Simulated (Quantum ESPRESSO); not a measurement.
# VS2: parallel and opposed starts, part 3 of 3

Wanted: the moments of VS2 and the energy of each order that was tried.

Quantum ESPRESSO 7.5; PBE; plane waves with GBRV 1.5 PBE potentials, no spin-orbit coupling.

So far, absolute magnetization (μB): step 2 (run 1 (ferro +)) 0.882.

## (5) Start 4: antiferro q=(0,1/2,0) +−

This order needs a doubled cell of 6 atoms.

Input file pw.py:

```python
from ase import Atoms
from ase.calculators.espresso import Espresso, EspressoProfile

atoms = Atoms(['V', 'V', 'S', 'S', 'S', 'S'],
    cell=[[3.26966523, 0.0, 0.0],
         [-3.26966523, 5.6632263, 0.0],
         [0.0, 0.0, 5.93307177]],
    scaled_positions=[[0.0, 0.0, 0.0],
         [0.0, 0.5, 0.0],
         [0.66666667, 0.16666666, 0.76062333],
         [0.66666667, 0.66666667, 0.76062333],
         [0.33333333, 0.33333334, 0.23937667],
         [0.33333333, 0.83333334, 0.23937667]],
    pbc=True,
    magmoms=[2.0, -2.0, 0.0, 0.0, 0.0, 0.0])
input_data = {
    'control': {'calculation': 'scf', 'prefix': 'pwscf', 'outdir': './tmp', 'disk_io': 'nowf', 'tprnfor': True, 'tstress': True},
    'system': {'ecutwfc': 40.0, 'ecutrho': 280.0, 'nbnd': 35, 'occupations': 'smearing', 'smearing': 'fd', 'degauss': 0.00367493, 'nspin': 2},
    'electrons': {'conv_thr': 1.2e-08, 'electron_maxstep': 150, 'mixing_beta': 0.3},
}
atoms.calc = Espresso(
    profile=EspressoProfile(command='mpirun -n 2 pw.x -nk 2', pseudo_dir='pseudo'),
    pseudopotentials={'V': 'v_pbe_v1.4.uspp.F.UPF', 'S': 's_pbe_v1.4.uspp.F.UPF'},
    input_data=input_data,
    kpts=(8, 4, 4),
    koffset=(0, 0, 0))
atoms.get_potential_energy()
energy = atoms.calc.results['free_energy']
print(f'free energy: {energy:.6f} eV')
print('site moments (muB):', atoms.get_magnetic_moments().round(3))
```

Run with:

```bash
OMP_NUM_THREADS=1 python3 pw.py > pw.log
```

What it wrote:

```text
     [... lines left out ...]
free energy: -5264.265520 eV
site moments (muB): [ 0.001 -0.001 -0.     0.     0.    -0.   ]
--- espresso.pwo ---
Program PWSCF v.7.5 starts
     [... lines left out ...]
     number of atoms/cell      =            6
     [... lines left out ...]
     number of electrons       =        50.00
     number of Kohn-Sham states=           35
     kinetic-energy cutoff     =      40.0000  Ry
     charge density cutoff     =     280.0000  Ry
     scf convergence threshold =      1.2E-08
     [... lines left out ...]
      4 Sym. Ops., with inversion, found
     [... lines left out ...]
     number of k points=    46  Fermi-Dirac smearing, width (Ry)=  0.0037
     [... lines left out ...]
     iteration # 38     ecut=    40.00 Ry     beta= 0.30
     [... lines left out ...]
     Magnetic moment per site  (integrated on atomic sphere of radius R)
     atom   1 (R=0.298)  charge= 10.6746  magn=  0.0010
     atom   2 (R=0.298)  charge= 10.6747  magn= -0.0007
     atom   3 (R=0.298)  charge=  3.9793  magn= -0.0000
     atom   4 (R=0.298)  charge=  3.9794  magn=  0.0000
     atom   5 (R=0.298)  charge=  3.9794  magn=  0.0000
     atom   6 (R=0.298)  charge=  3.9793  magn= -0.0000
     [... lines left out ...]
     the Fermi energy is     8.2945 ev
!    total energy              =    -386.91641307 Ry
     estimated scf accuracy    <          3.7E-09 Ry
     smearing contrib. (-TS)   =      -0.00410343 Ry
     [... lines left out ...]
     total magnetization       =     0.00 Bohr mag/cell
     absolute magnetization    =     0.00 Bohr mag/cell
     convergence has been achieved in  38 iterations
     [... lines left out ...]
     Total force =     0.012246     Total SCF correction =     0.000067
     [... lines left out ...]
          total   stress  (Ry/bohr**3)                   (kbar)     P=      -17.18
     [... lines left out ...]
```

Elapsed: 6.3 min, on 2 MPI ranks of Arm Neoverse V1, shared host; peak memory 0.59 GiB; 13 min of CPU time.

Numbers from this step:

- smearing term TS: 0.05583 eV
- pressure: -1.718 GPa
- magnetization: 0 μB
- absolute magnetization: 0 μB
- final state: non-magnetic
- largest moment: 0 μB

## (6) Run 5, typed as no spin polarisation

Input file pw.py:

```python
from ase import Atoms
from ase.calculators.espresso import Espresso, EspressoProfile

atoms = Atoms(['V', 'S', 'S'],
    cell=[[3.26966523, 0.0, 0.0],
         [-1.63483261, 2.83161315, 0.0],
         [0.0, 0.0, 5.93307177]],
    scaled_positions=[[0.0, 0.0, 0.0],
         [0.66666667, 0.33333333, 0.76062333],
         [0.33333333, 0.66666667, 0.23937667]],
    pbc=True)
input_data = {
    'control': {'calculation': 'scf', 'prefix': 'pwscf', 'outdir': './tmp', 'disk_io': 'nowf', 'tprnfor': True, 'tstress': True},
    'system': {'ecutwfc': 40.0, 'ecutrho': 280.0, 'nbnd': 20, 'occupations': 'smearing', 'smearing': 'fd', 'degauss': 0.00367493},
    'electrons': {'conv_thr': 6e-09, 'electron_maxstep': 150, 'mixing_beta': 0.3},
}
atoms.calc = Espresso(
    profile=EspressoProfile(command='mpirun -n 2 pw.x -nk 2', pseudo_dir='pseudo'),
    pseudopotentials={'V': 'v_pbe_v1.4.uspp.F.UPF', 'S': 's_pbe_v1.4.uspp.F.UPF'},
    input_data=input_data,
    kpts=(8, 8, 4),
    koffset=(0, 0, 0))
atoms.get_potential_energy()
energy = atoms.calc.results['free_energy']
print(f'free energy: {energy:.6f} eV')
```

Run with:

```bash
OMP_NUM_THREADS=1 python3 pw.py > pw.log
```

What it wrote:

```text
     [... lines left out ...]
free energy: -2632.132795 eV
--- espresso.pwo ---
Program PWSCF v.7.5 starts
     [... lines left out ...]
     number of atoms/cell      =            3
     [... lines left out ...]
     number of electrons       =        25.00
     number of Kohn-Sham states=           20
     kinetic-energy cutoff     =      40.0000  Ry
     charge density cutoff     =     280.0000  Ry
     scf convergence threshold =      6.0E-09
     [... lines left out ...]
     12 Sym. Ops., with inversion, found
     [... lines left out ...]
     number of k points=    35  Fermi-Dirac smearing, width (Ry)=  0.0037
     [... lines left out ...]
     iteration # 11     ecut=    40.00 Ry     beta= 0.30
     [... lines left out ...]
     the Fermi energy is     8.2945 ev
!    total energy              =    -193.45820913 Ry
     estimated scf accuracy    <          3.3E-10 Ry
     smearing contrib. (-TS)   =      -0.00205172 Ry
     [... lines left out ...]
     convergence has been achieved in  11 iterations
     [... lines left out ...]
     Total force =     0.008646     Total SCF correction =     0.000021
     [... lines left out ...]
          total   stress  (Ry/bohr**3)                   (kbar)     P=      -17.21
     [... lines left out ...]
```

Wall time 14 s (2 MPI ranks); peak memory 0.3 GiB; 27 s of CPU time.

This step gave:

```yaml
smearing_term_ts: 0.02792 eV
pressure: -1.720 GPa
final_state: non-magnetic (no spin polarisation)
```

## (7) The states side by side

An order is kept where moments of 0.15 μB or more survive with the typed signs; meshes match where a doubled cell samples the same k points as the first cell.

Orders:

```
                     start        final state  typed order kept  energy over the lowest (meV a seeded atom)  largest site moment (μB)  net moment (μB a cell of the first run)  mesh matched  CPU time (s)
                   ferro +      ferromagnetic               yes                                        1.93                    0.6248                                   0.6738           yes         55.61
antiferro q=(0,1/2,1/2) +-       non-magnetic                no                                       24.48                  0.003463                                        0            no         808.2
  antiferro q=(0,0,1/2) +-  antiferromagnetic               yes                                           0                     0.576                                        0           yes           177
  antiferro q=(0,1/2,0) +-       non-magnetic                no                                       24.48                   9.58e-4                                        0           yes         754.6
      no spin polarisation       non-magnetic                 -                                       24.44                         0                                        0           yes         27.14
```

## (8) What came out

```json
{
  "lowest state found": "antiferromagnetic (from antiferro q=(0,0,1/2) +-)",
  "largest site moment": "0.576 μB",
  "next state with moments": "ferromagnetic, 1.93 meV a seeded atom higher",
  "state without moments": "24.4 meV a seeded atom higher"
}
```

What this shows: The two lowest states lie so close that the mesh, the smearing, the functional or spin–orbit coupling could swap them. At this level spin polarisation gains little. 2 starts lost their moments. The k meshes of the cells are not all equivalent, which blurs small differences. Only these 5 starts were compared; other wavevectors, canted and longer-period orders were not. No Hubbard term acts here. In such compounds local and semilocal functionals without one often delocalise the d electrons, and can shrink or lose moments and miss the size, sign and order of the couplings.

[Logs and program files are shortened in this print: banners, set-up blocks, solver, clock and traceback lines can be left out without a mark of their own.]

[Logs are printed without paths, hosts, clocks, repeated set-up lines and the standing remarks that a program may print on its own settings, such as how far it seeks lower states.]

[Hosts, paths, dates, database ids (printed as entryN), source tags and the programs' standing remarks are cut or masked in the printed files.]

[Where a cell is said to come from a database of computed structures, the database is the Materials Project.]
